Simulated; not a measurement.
# Charge state 0 of F_i (void) in C (Fd-3m)

One charge state (0) of a interstitial in C (Fd-3m), run in a cell of 128 host atoms with 1 F put in.

Method: plane-wave PAW DFT, PBEsol; relaxation and single points of a defect supercell.

## 1. Starting point

The cell holds 129 atoms: 128 C and 1 F. Cell: a = 10.052 Å, b = 10.052 Å, c = 10.052 Å, α = 60.0°, β = 60.0°, γ = 60.0°. It derives from C (space group Fd-3m). Nearest the centre at fractional (0.188, 0.688, 0.688): F129 at 0.00 Å, C61 at 1.54 Å, C55 at 1.54 Å, C31 at 1.54 Å, C63 at 1.54 Å, C54 at 1.78 Å, C56 at 1.78 Å, C62 at 1.78 Å.

The host's dielectric constants go in as inputs: 5.87 for the electrons alone, 5.87 with the ions, from a response run on this crystal (DFPT, PBEsol) at that run's own cell.

The cell's shortest repeat is 10.1 Å.

The run is spin-polarised, with the moment locked to 1 μB.

## 2. Relaxation, PBEsol

Random displacements of about 0.05 Å break the site symmetry at the start, so that the relaxation can reach a distorted minimum if there is one. Forces are taken at one point at (¼, ¼, ¼). The electron count is odd, so at least one spin is unpaired; this run locks the moment at 1 μB.

Contents of q0_M1.relax/input.yaml:

```yaml
crystal:
  lattice:
    - [0.0, 7.10752372, 7.10752372]
    - [7.10752372, 0.0, 7.10752372]
    - [7.10752372, 7.10752372, 0.0]
  atoms:
    - { symbol: C, position: [0.0, 0.0, 0.0] }
    - { symbol: C, position: [0.0625, 0.0625, 0.0625] }
[... 2 atom lines left out ...]
    - { symbol: C, position: [0.0, 0.0, 0.5] }
    - { symbol: C, position: [0.0625, 0.0625, 0.5625] }
    - { symbol: C, position: [0.0, 0.0, 0.75] }
[... 9 atom lines left out ...]
    - { symbol: C, position: [0.0, 0.5, 0.0] }
    - { symbol: C, position: [0.0625, 0.5625, 0.0625] }
[... 3 atom lines left out ...]
    - { symbol: C, position: [0.0625, 0.5625, 0.5625] }
    - { symbol: C, position: [0.0, 0.5, 0.75] }
    - { symbol: C, position: [0.0625, 0.5625, 0.8125] }
    - { symbol: C, position: [0.0, 0.75, 0.0] }
[... 3 atom lines left out ...]
    - { symbol: C, position: [0.0, 0.75, 0.5] }
    - { symbol: C, position: [0.0625, 0.8125, 0.5625] }
    - { symbol: C, position: [0.0, 0.75, 0.75] }
    - { symbol: C, position: [0.0625, 0.8125, 0.8125] }
[... 2 atom lines left out ...]
    - { symbol: C, position: [0.25, 0.0, 0.25] }
[... 1 atom line left out ...]
    - { symbol: C, position: [0.25, 0.0, 0.5] }
[... 1 atom line left out ...]
    - { symbol: C, position: [0.25, 0.0, 0.75] }
[... 1 atom line left out ...]
    - { symbol: C, position: [0.25, 0.25, 0.0] }
[... 5 atom lines left out ...]
    - { symbol: C, position: [0.25, 0.25, 0.75] }
    - { symbol: C, position: [0.3125, 0.3125, 0.8125] }
    - { symbol: C, position: [0.25, 0.5, 0.0] }
[... 3 atom lines left out ...]
    - { symbol: C, position: [0.25, 0.5, 0.5] }
    - { symbol: C, position: [0.3125, 0.5625, 0.5625] }
    - { symbol: C, position: [0.25, 0.5, 0.75] }
    - { symbol: C, position: [0.3125, 0.5625, 0.8125] }
    - { symbol: C, position: [0.25, 0.75, 0.0] }
[... 1 atom line left out ...]
    - { symbol: C, position: [0.25, 0.75, 0.25] }
    - { symbol: C, position: [0.3125, 0.8125, 0.3125] }
    - { symbol: C, position: [0.25, 0.75, 0.5] }
    - { symbol: C, position: [0.3125, 0.8125, 0.5625] }
    - { symbol: C, position: [0.25, 0.75, 0.75] }
    - { symbol: C, position: [0.3125, 0.8125, 0.8125] }
[... 14 atom lines left out ...]
    - { symbol: C, position: [0.5, 0.25, 0.75] }
[... 5 atom lines left out ...]
    - { symbol: C, position: [0.5, 0.5, 0.5] }
    - { symbol: C, position: [0.5625, 0.5625, 0.5625] }
    - { symbol: C, position: [0.5, 0.5, 0.75] }
[... 3 atom lines left out ...]
    - { symbol: C, position: [0.5, 0.75, 0.25] }
[... 1 atom line left out ...]
    - { symbol: C, position: [0.5, 0.75, 0.5] }
[... 1 atom line left out ...]
    - { symbol: C, position: [0.5, 0.75, 0.75] }
[... 6 atom lines left out ...]
    - { symbol: C, position: [0.8125, 0.0625, 0.5625] }
    - { symbol: C, position: [0.75, 0.0, 0.75] }
[... 10 atom lines left out ...]
    - { symbol: C, position: [0.8125, 0.5625, 0.0625] }
[... 6 atom lines left out ...]
    - { symbol: C, position: [0.75, 0.75, 0.0] }
[... 5 atom lines left out ...]
    - { symbol: C, position: [0.75, 0.75, 0.75] }
    - { symbol: C, position: [0.8125, 0.8125, 0.8125] }
    - { symbol: F, position: [0.1875, 0.6875, 0.6875] }
  host:
    repeats: [4, 4, 4]
    atoms:
      - { symbol: C, position: [0.0, 0.0, 0.0] }
      - { symbol: C, position: [0.25, 0.25, 0.25] }
basis:
  ecutwfc: 420
  xc_grid: 2
hamiltonian:
  xc: pbesol
  pseudopotentials: { kind: paw, paw: { folder: soft_1 }, xc_functional: pbe }
kpoints:
  mp_grid: { grid: [1, 1, 1], shift: [0.25, 0.25, 0.25] }
magnetization:
  spin_polarized: true
  initial_magnetization: 1
  spin_locking: { lock_magnetization: hard }
scf:
  occupations: { method: fixed }
  max_iter: 100
output:
  forces: true
  charged_corrections:
    epsilon: 5.87
    static_epsilon: 5.87
    defect_position: [0.1875, 0.6875, 0.6875]
relax:
  f_tol: 0.02
  max_steps: 80
  random_displacement: { amplitude: 0.05, seed: 8564 }
checkpoint:
  write: "../q0_M1.relax.run"
  compress: false
  write_wavefunctions: true
  write_every: 100000
```

The run is started by

```console
dft run input.yaml --threads 4 --pin off --max-ram 7536MiB --backend cpu --events-out ev --progress --plain --runs-dir out
```

Numbers of over 12 decimals in the logs are rounded to 6 here.

Log:

```text
[... repeated set-up lines and file paths are left out, and long positions are rounded to six places ...]
Engine: dft, aarch64-unknown-linux-gnu
Pseudopotentials: kind: paw
Pseudopotential: C, paw, valence charge 4, recommended cutoff 420 eV (normal), soft_1/C.paw
Pseudopotential: F, paw, valence charge 7, recommended cutoff 420 eV (normal), soft_1/F.paw
Functional definition: PBEsol
  exchange = pbesol_x
  correlation = pbesol_c
Crystal: 129 atoms, lattice volume = 718.100 Å³
Basis set: ecut = 420 eV, 14163 PW (Γ), exchange–correlation on 144×144×144 points (8 copies of the dense FFT grid, shifted against one another)
Bands: 389, of which v1, the nominal top of the filled ones, is band 260 counted from 1 (259 counted from 0)
Symmetry: 1 space group operations
k-points: 1
Non-local potential: C, projectors of the file, l = 0: 2, l = 1: 2, l = 2: 1
Non-local potential: F, projectors of the file, l = 0: 2, l = 1: 2, l = 2: 1
PAW form: soft (Blöchl's): semilocal exchange-correlation on the pseudo side does not see the compensation charge
PAW frozen core: C, regenerated for the run's functional, and the local potential with it (the file was generated under x = pbe(κ = 0.804, μ = 0.219515), c = pbe(β = 0.066725))
PAW frozen core: F, regenerated for the run's functional, and the local potential with it (the file was generated under x = pbe(κ = 0.804, μ = 0.219515), c = pbe(β = 0.066725))
PAW one-centre angular grid: C, 110 points (default); XC on 64 Gauss nodes
PAW one-centre angular grid: F, 110 points (default); XC on 64 Gauss nodes
Initial density: superposition of atomic densities (chi_scale 0.1, normalization cell, long waves kept (reshape's long-wave potential 0.85 eV rms))
Starting moments: Σ|m| = 1 μB on 129 of 129 sites
Initial wavefunctions: pseudopotential atomic-orbital guess
Functional: x = pbesol(κ = 0.804, μ = 0.123457), c = pbesol(β = 0.046)
SCF iter   1: F=—  HF=-32401.533560 eV  |F-HF|=—  |Δ(HF+E_count)|=         —  Δρ=9.86e-2 (↑9.85e-2 ↓9.86e-2)  dr2=3.92e2  dr2_m=4.02e-3  M=1.000 μB ∫|m|=1.000 μB  β_m=0.30  ethr=3.10e-3  ⟨swp⟩=4.0  Hψ=2638  notcnv=0  defer=246
preconditioner: auto → Resta (q_TF=auto, 2.585 Å⁻¹)  ε∞=4.4  [insulator: Δε(μ)=0.080 eV  Ē_g=17.206 eV  n_scr=180 (ndim 8)  ℏωp=31.6 eV  f_vac=0.000  ε∞_Penn≈4.4]
spin=Collinear: Resta preconditioning applied to the charge; magnetization (m = ρ↑ − ρ↓) channel mixes plain (no charge-response kernel on spin).
SCF iter   2: F=—  HF=-32363.828968 eV  |F-HF|=—  |Δ(HF+E_count)|=    3.77e1  Δρ=6.02e-2 (↑6.02e-2 ↓5.95e-2)  dr2=6.54e1  dr2_m=7.56e-3  M=1.000 μB ∫|m|=1.002 μB  β_m=0.32  ethr=3.10e-3  ⟨swp⟩=4.0  Hψ=1660  notcnv=0  defer=245
SCF iter   3: F=—  HF=-32350.784990 eV  |F-HF|=—  |Δ(HF+E_count)|=    1.30e1  Δρ=3.88e-2 (↑3.88e-2 ↓3.82e-2)  dr2=2.88e1  dr2_m=3.52e-1  M=1.000 μB ∫|m|=1.011 μB  β_m=0.45  ethr=3.10e-3  ⟨swp⟩=4.0  Hψ=1335  notcnv=0  defer=245
SCF iter   4: F=—  HF=-32340.781177 eV  |F-HF|=—  |Δ(HF+E_count)|=    1.00e1  Δρ=1.09e-2 (↑1.06e-2 ↓1.09e-2)  dr2=3.14e0  dr2_m=6.02e-3  M=1.000 μB ∫|m|=1.066 μB  β_m=0.54  ethr=3.10e-3  ⟨swp⟩=2.5  Hψ=1328  notcnv=0  defer=245
SCF iter   5: F=—  HF=-32340.017237 eV  |F-HF|=—  |Δ(HF+E_count)|=   7.64e-1  Δρ=4.45e-3 (↑4.45e-3 ↓3.91e-3)  dr2=3.46e-1  dr2_m=2.33e-2  M=1.000 μB ∫|m|=1.078 μB  β_m=0.77  ethr=6.04e-4  ⟨swp⟩=4.0  Hψ=1070  notcnv=0  defer=255
SCF iter   6: F=—  HF=-32340.024730 eV  |F-HF|=—  |Δ(HF+E_count)|=   7.49e-3  Δρ=1.86e-3 (↑1.59e-3 ↓1.86e-3)  dr2=2.68e-2  dr2_m=9.73e-3  M=1.000 μB ∫|m|=1.063 μB  β_m=0.86  ethr=6.67e-5  ⟨swp⟩=3.0  Hψ=1321  notcnv=0  defer=255
SCF iter   7: F=—  HF=-32340.029991 eV  |F-HF|=—  |Δ(HF+E_count)|=   5.26e-3  Δρ=1.00e-3 (↑3.68e-4 ↓1.00e-3)  dr2=4.15e-3  dr2_m=2.47e-3  M=1.000 μB ∫|m|=1.056 μB  β_m=0.83  ethr=5.17e-6  ⟨swp⟩=3.0  Hψ=1071  notcnv=0  defer=255
SCF iter   8: F=—  HF=-32340.029307 eV  |F-HF|=—  |Δ(HF+E_count)|=   6.85e-4  Δρ=4.97e-4 (↑9.87e-5 ↓4.97e-4)  dr2=1.17e-3  dr2_m=5.31e-4  M=1.000 μB ∫|m|=1.054 μB  β_m=0.90  ethr=8.00e-7  ⟨swp⟩=2.0  Hψ=1298  notcnv=0  defer=255
SCF iter   9: F=—  HF=-32340.029255 eV  |F-HF|=—  |Δ(HF+E_count)|=   5.21e-5  Δρ=4.75e-5 (↑3.09e-5 ↓4.75e-5)  dr2=2.44e-5  dr2_m=5.28e-6  M=1.000 μB ∫|m|=1.053 μB  β_m=0.91  ethr=2.25e-7  ⟨swp⟩=3.0  Hψ=1123  notcnv=0  defer=255
SCF iter  10: F=—  HF=-32340.029252 eV  |F-HF|=—  |Δ(HF+E_count)|=   2.77e-6  Δρ=2.06e-5 (↑9.17e-6 ↓2.06e-5)  dr2=3.53e-6  dr2_m=9.16e-7  M=1.000 μB ∫|m|=1.053 μB  β_m=0.90  ethr=1.93e-9  ⟨swp⟩=4.0  Hψ=1871  notcnv=0
SCF iter  11: F=—  HF=-32340.029252 eV  |F-HF|=—  |Δ(HF+E_count)|=   3.36e-7  Δρ=8.89e-6 (↑1.64e-6 ↓8.89e-6)  dr2=5.99e-7  dr2_m=1.30e-7  M=1.000 μB ∫|m|=1.053 μB  β_m=0.87  ethr=6.81e-10  ⟨swp⟩=3.0  Hψ=1396  notcnv=0
SCF iter  12: F=-32340.029251 eV  HF=-32340.029251 eV  |F-HF|=2.41e-9  |Δ(HF+E_count)|=   6.56e-8  Δρ=6.22e-7 (↑6.08e-7 ↓6.22e-7)  dr2=5.67e-9  dr2_m=8.91e-10  M=1.000 μB ∫|m|=1.053 μB  ethr=1.15e-10  ⟨swp⟩=3.0  Hψ=1316  notcnv=0
SCF 1 converged in 12 iterations: F = -32340.029251 eV  dr2 = 5.67e-9
  greatest PAW one-centre occupation: 0.971 electrons in one spin orbital (limit 2), on the F atom at site 128 (counted from 0), in its partial waves of l = 0
relax step   1: F+E_penalty+E_count = -32340.02925146 eV  Δ(F+E_penalty+E_count) = +0.000e0 eV  max|allowed force component| = 6.412e0 eV/Å  Δτ_max = 0.0000 Å  (12 SCF iters, dr2 threshold 1.00e-5 eV, accepted)
[... the SCF cycles and remarks between the steps are left out from here to the last step ...]
relax step   2: F+E_penalty+E_count = -32348.62233440 eV  Δ(F+E_penalty+E_count) = -8.593e0 eV  max|allowed force component| = 2.801e0 eV/Å  Δτ_max = 0.0914 Å  (7 SCF iters, dr2 threshold 1.00e-4 eV, accepted)
relax step   3: F+E_penalty+E_count = -32350.53164126 eV  Δ(F+E_penalty+E_count) = -1.909e0 eV  max|allowed force component| = 2.892e0 eV/Å  Δτ_max = 0.2000 Å  (7 SCF iters, dr2 threshold 1.00e-4 eV, accepted)
relax step   4: F+E_penalty+E_count = -32350.67060599 eV  Δ(F+E_penalty+E_count) = -1.390e-1 eV  max|allowed force component| = 1.495e0 eV/Å  Δτ_max = 0.2000 Å  (7 SCF iters, dr2 threshold 1.00e-4 eV, accepted)
relax step   5: F+E_penalty+E_count = -32350.64308697 eV  Δ(F+E_penalty+E_count) = +2.752e-2 eV  max|allowed force component| = 2.998e0 eV/Å  Δτ_max = 0.2000 Å  (7 SCF iters, dr2 threshold 1.00e-4 eV, rejected (line search))
relax step   6: F+E_penalty+E_count = -32350.93652227 eV  Δ(F+E_penalty+E_count) = -2.659e-1 eV  max|allowed force component| = 9.198e-1 eV/Å  Δτ_max = 0.0971 Å  (9 SCF iters, accepted)
relax step   7: F+E_penalty+E_count = -32351.22541554 eV  Δ(F+E_penalty+E_count) = -2.889e-1 eV  max|allowed force component| = 2.010e0 eV/Å  Δτ_max = 0.0964 Å  (7 SCF iters, dr2 threshold 1.00e-4 eV, accepted)
relax step   8: F+E_penalty+E_count = -32352.04836400 eV  Δ(F+E_penalty+E_count) = -8.229e-1 eV  max|allowed force component| = 3.281e0 eV/Å  Δτ_max = 0.1463 Å  (6 SCF iters, dr2 threshold 1.00e-4 eV, accepted)
relax step   9: F+E_penalty+E_count = -32353.56267444 eV  Δ(F+E_penalty+E_count) = -1.514e0 eV  max|allowed force component| = 3.906e0 eV/Å  Δτ_max = 0.1950 Å  (6 SCF iters, dr2 threshold 1.00e-4 eV, accepted)
relax step  10: F+E_penalty+E_count = -32354.95372165 eV  Δ(F+E_penalty+E_count) = -1.391e0 eV  max|allowed force component| = 2.433e0 eV/Å  Δτ_max = 0.1916 Å  (6 SCF iters, dr2 threshold 1.00e-4 eV, accepted)
relax step  11: F+E_penalty+E_count = -32355.50496077 eV  Δ(F+E_penalty+E_count) = -5.512e-1 eV  max|allowed force component| = 1.549e0 eV/Å  Δτ_max = 0.1952 Å  (6 SCF iters, dr2 threshold 1.00e-4 eV, accepted)
relax step  12: F+E_penalty+E_count = -32355.60896469 eV  Δ(F+E_penalty+E_count) = -1.040e-1 eV  max|allowed force component| = 1.717e0 eV/Å  Δτ_max = 0.1426 Å  (6 SCF iters, dr2 threshold 1.00e-4 eV, accepted)
relax step  13: F+E_penalty+E_count = -32355.70816654 eV  Δ(F+E_penalty+E_count) = -9.920e-2 eV  max|allowed force component| = 2.084e-1 eV/Å  Δτ_max = 0.0473 Å  (5 SCF iters, dr2 threshold 1.00e-4 eV, accepted)
relax step  14: F+E_penalty+E_count = -32355.71192811 eV  Δ(F+E_penalty+E_count) = -3.762e-3 eV  max|allowed force component| = 9.203e-2 eV/Å  Δτ_max = 0.0159 Å  (6 SCF iters, dr2 threshold 2.71e-6 eV, accepted)
relax step  15: F+E_penalty+E_count = -32355.71238113 eV  Δ(F+E_penalty+E_count) = -4.530e-4 eV  max|allowed force component| = 2.727e-2 eV/Å  Δτ_max = 0.0034 Å  (5 SCF iters, dr2 threshold 5.29e-7 eV, accepted)
SCF iter   1: F=—  HF=-32355.713308 eV  |F-HF|=—  |Δ(HF+E_count)|=         —  Δρ=7.19e-5 (↑7.19e-5 ↓6.70e-5)  dr2=7.19e-5  dr2_m=1.87e-6  M=1.000 μB ∫|m|=1.076 μB  β_m=0.30  ethr=1.71e-7  ⟨swp⟩=4.5  Hψ=1470  notcnv=0  defer=254
SCF iter   2: F=—  HF=-32355.712583 eV  |F-HF|=—  |Δ(HF+E_count)|=   7.25e-4  Δρ=5.04e-5 (↑5.04e-5 ↓4.59e-5)  dr2=3.10e-5  dr2_m=1.05e-6  M=1.000 μB ∫|m|=1.076 μB  β_m=0.60  ethr=1.38e-8  ⟨swp⟩=2.0  Hψ=843  notcnv=0  defer=244
SCF iter   3: F=—  HF=-32355.712574 eV  |F-HF|=—  |Δ(HF+E_count)|=   9.06e-6  Δρ=6.24e-6 (↑6.24e-6 ↓5.69e-6)  dr2=4.44e-7  dr2_m=3.25e-8  M=1.000 μB ∫|m|=1.076 μB  β_m=0.64  ethr=5.97e-9  ⟨swp⟩=2.0  Hψ=1053  notcnv=0  defer=244
iter 4 did not close the SCF: its close was put off for a magnetic moment that had not settled (scf_convergence_deferred on its scf_iter line)
SCF iter   4: F=-32355.712573 eV  HF=-32355.712573 eV  |F-HF|=7.14e-9  |Δ(HF+E_count)|=   7.13e-8  Δρ=1.68e-6 (↑1.68e-6 ↓1.38e-6)  dr2=3.06e-8  dr2_m=3.25e-9  M=1.000 μB ∫|m|=1.076 μB  β_m=0.71  ethr=1.93e-11  ⟨swp⟩=4.0  Hψ=1971  notcnv=0
SCF iter   5: F=-32355.712573 eV  HF=-32355.712573 eV  |F-HF|=1.43e-9  |Δ(HF+E_count)|=  9.90e-10  Δρ=5.41e-7 (↑4.19e-7 ↓5.41e-7)  dr2=3.67e-9  dr2_m=2.66e-10  M=1.000 μB ∫|m|=1.076 μB  ethr=5.90e-12  ⟨swp⟩=1.0  Hψ=1839  notcnv=0
SCF 16 converged in 5 iterations: F = -32355.712573 eV  dr2 = 3.67e-9
relax step  16: F+E_penalty+E_count = -32355.71257347 eV  Δ(F+E_penalty+E_count) = -1.923e-4 eV  max|allowed force component| = 3.994e-3 eV/Å  Δτ_max = 0.0011 Å  (5 SCF iters, accepted)
NSCF: frozen V_eff on 1 k-points
the band table was solved once a step of the walk had ended and its energy, with any forces and stress, was formed, with the checks that follow a solve (3593 applications of the Hamiltonian). They found nothing against the state; [...]
SCF converged after 5 iterations
Magnetization: 1.0000 μB (260.0000 up, 259.0000 down)
Absolute magnetization: 1.0782 μB (∫|ρ↑−ρ↓|, with the PAW one-centre terms)
Spin contamination: 0.0020 ħ² per cell (⟨S²⟩ above its minimum at these occupations)
Per-site moments (μB) at R_I (Å): [(0.000286789, 0.632825), (0.000231591, 0.632242), (0.000350979, 0.632242), [... 126 left out ...]
Free energy (F): -32355.712573 eV
Harris-Foulkes:  -32355.712573 eV  (|F-HF|=1.43e-9)
Internal energy: -32355.712573 eV  (E = F + TS)
E sigma→0 (E₀):  -32355.712573 eV
Fermi energy:    16.436928 (↑ 16.436928, ↓ 13.428552) eV
--- Per-component energies (eV) ---
  E_band       = 2333.611499
  E_kinetic    = 11777.098030
  E_local      = -7611.766117  (includes V_loc(G=0)·N_el)
  E_nonlocal   = 3036.636516
  E_hartree    = 1924.760047
  E_xc         = -6161.342063
  E_vxc        = -7638.114128  (∫ρ·V_xc dr)
  E_paw        = -12502.390427  (= ΣΔE_a)
  E_vpaw       = -1079.765092  (= ΣTr[D̂ρ^β])
  E_aug_tail   = 0.003327  (compensation charges beyond the density's cutoff)
  E_ewald      = -22821.455191
  E_core_change = 2.743305  (= ΣΔE_core)
  E_smearing   = -0.000000  (= −TS)
  E_closure    = -0.000000  (closes the sum)
  Σ components = -32355.712573   (vs F -32355.712573, Δ=0.00e0)
--- Forces (eV/Å), atoms counted from 1 ---
  atom   1  C     -0.00051869     0.00000998    -0.00067317
  atom   2  C      0.00071686     0.00028878     0.00026218
  [... 27 atoms left out ...]
  atom  30  C      0.00035045    -0.00160834    -0.00092133
  atom  31  C      0.00018036     0.00186124     0.00042355
  atom  32  C      0.00172618    -0.00017155     0.00040876
  [... 21 atoms left out ...]
  atom  54  C     -0.00115337     0.00038802    -0.00022372
  atom  55  C      0.00193593     0.00075169     0.00032610
  atom  56  C     -0.00035963     0.00128039     0.00033568
  [... 4 atoms left out ...]
  atom  61  C     -0.00163653    -0.00056791     0.00399454
  atom  62  C      0.00169262     0.00232682     0.00218110
  atom  63  C     -0.00171385    -0.00111467    -0.00151874
  [... 65 atoms left out ...]
  atom 129  F      0.00175734    -0.00020876     0.00028035
  max |Σ_I F_I| component: 3.32e-5 eV/Å
--- Band table (eV) ---
  k-point 0 ↑: bands = ["-15.8355", "-7.9576", "-7.1512", "-6.5589", [... 381 left out ...] "24.5727", "24.5818", "24.6020", "24.6419"]
  k-point 0 ↓: bands = ["-15.7295", "-7.9446", "-7.1238", "-6.5423", [... 381 left out ...] "24.5821", "24.5881", "24.6082", "24.6587"]
--- Relaxed structure (16 steps of the walk, 15 accepted, 0 SCFs on fresh bases) ---
  F+E_penalty+E_count = -32355.71257347 eV   max|allowed force component| = 3.994e-3 eV/Å
  atoms:
    - { symbol: C, position: [-0.000624, -0.000411, 0.000986] }
    - { symbol: C, position: [0.061839, 0.062199, 0.063513] }
    [... 27 atoms left out ...]
    - { symbol: C, position: [0.049363, 0.808012, 0.556791] }
    - { symbol: C, position: [0.000699, 0.748482, 0.747808] }
    - { symbol: C, position: [0.065176, 0.813134, 0.812788] }
    [... 21 atoms left out ...]
    - { symbol: C, position: [0.308235, 0.550173, 0.556936] }
    - { symbol: C, position: [0.248418, 0.501278, 0.747671] }
    - { symbol: C, position: [0.313131, 0.565412, 0.812634] }
    [... 4 atoms left out ...]
    - { symbol: C, position: [0.229224, 0.729343, 0.480608] }
    - { symbol: C, position: [0.340983, 0.840582, 0.586991] }
    - { symbol: C, position: [0.254905, 0.754775, 0.764934] }
    [... 65 atoms left out ...]
    - { symbol: F, position: [0.254108, 0.759468, 0.576642] }
```

Run time: 8.8 min. Hardware: 4 threads of Arm Neoverse V1, shared host; peak memory 3.3 GiB; 34 min of CPU time.

Step by step:

| step | energy less that of the first step (eV) | largest force component (eV/Å) |
| --- | --- | --- |
| 1 | 0.0000 | 6.4119 |
| 2 | -8.5931 | 2.8009 |
| 3 | -10.5024 | 2.8922 |
| 4 | -10.6414 | 1.4953 |
| 5 | -10.6138 | 2.9985 |
| 6 | -10.9073 | 0.9198 |
| 7 | -11.1962 | 2.0100 |
| 8 | -12.0191 | 3.2809 |
| 9 | -13.5334 | 3.9056 |
| 10 | -14.9245 | 2.4329 |
| 11 | -15.4757 | 1.5492 |
| 12 | -15.5797 | 1.7166 |
| 13 | -15.6789 | 0.2084 |
| 14 | -15.6827 | 0.0920 |
| 15 | -15.6831 | 0.0273 |
| 16 | -15.6833 | 0.0040 |

Relaxation step 5 was tried and not accepted.

The atoms that moved most (Å, from the sites as typed, ahead of the random displacement):

| atom | dx | dy | dz | length |
| --- | --- | --- | --- | --- |
| F129 | -0.278 | -0.315 | 0.985 | 1.070 |
| C62 | 0.372 | 0.376 | 0.402 | 0.664 |
| C61 | -0.286 | -0.286 | -0.295 | 0.500 |
| C63 | 0.139 | 0.141 | 0.068 | 0.209 |
| C30 | -0.074 | -0.134 | -0.126 | 0.198 |
| C54 | -0.128 | -0.070 | -0.118 | 0.188 |
| C64 | 0.096 | 0.096 | 0.021 | 0.137 |
| C29 | -0.027 | -0.082 | -0.092 | 0.126 |

The largest force component ends at 0.0040 eV/Å, within the tolerance of 0.02 eV/Å. The energy fell by 15.68 eV, counted from the randomly displaced start.

Neighbours of F129 at the end:

| atom | distance (Å) |
| --- | --- |
| C61 | 1.302 |
| C62 | 1.525 |
| C63 | 1.873 |
| C30 | 1.955 |
| C54 | 1.981 |
| C37 | 2.215 |
| C93 | 2.242 |
| C31 | 2.274 |
| C60 | 2.294 |
| C32 | 2.298 |
| C55 | 2.298 |
| C56 | 2.325 |

Among the bonds that opened: C62–C61 1.54 to 2.70 Å.

[end of part 1 of 2]

[Logs are printed without paths, hosts, clocks, repeated set-up lines and the standing remarks that a program may print on its own settings, such as how far it seeks lower states.]

[Hosts, paths, dates, database ids (printed as entryN), source tags and the programs' standing remarks are cut or masked in the printed files.]

[A defect's name tells the site on which it was built; relaxed atoms can leave that site.]

[For some hosts the program warned that the k-mesh of the response run may be too coarse for force constants and the static dielectric constant; such warnings are not shown here.]
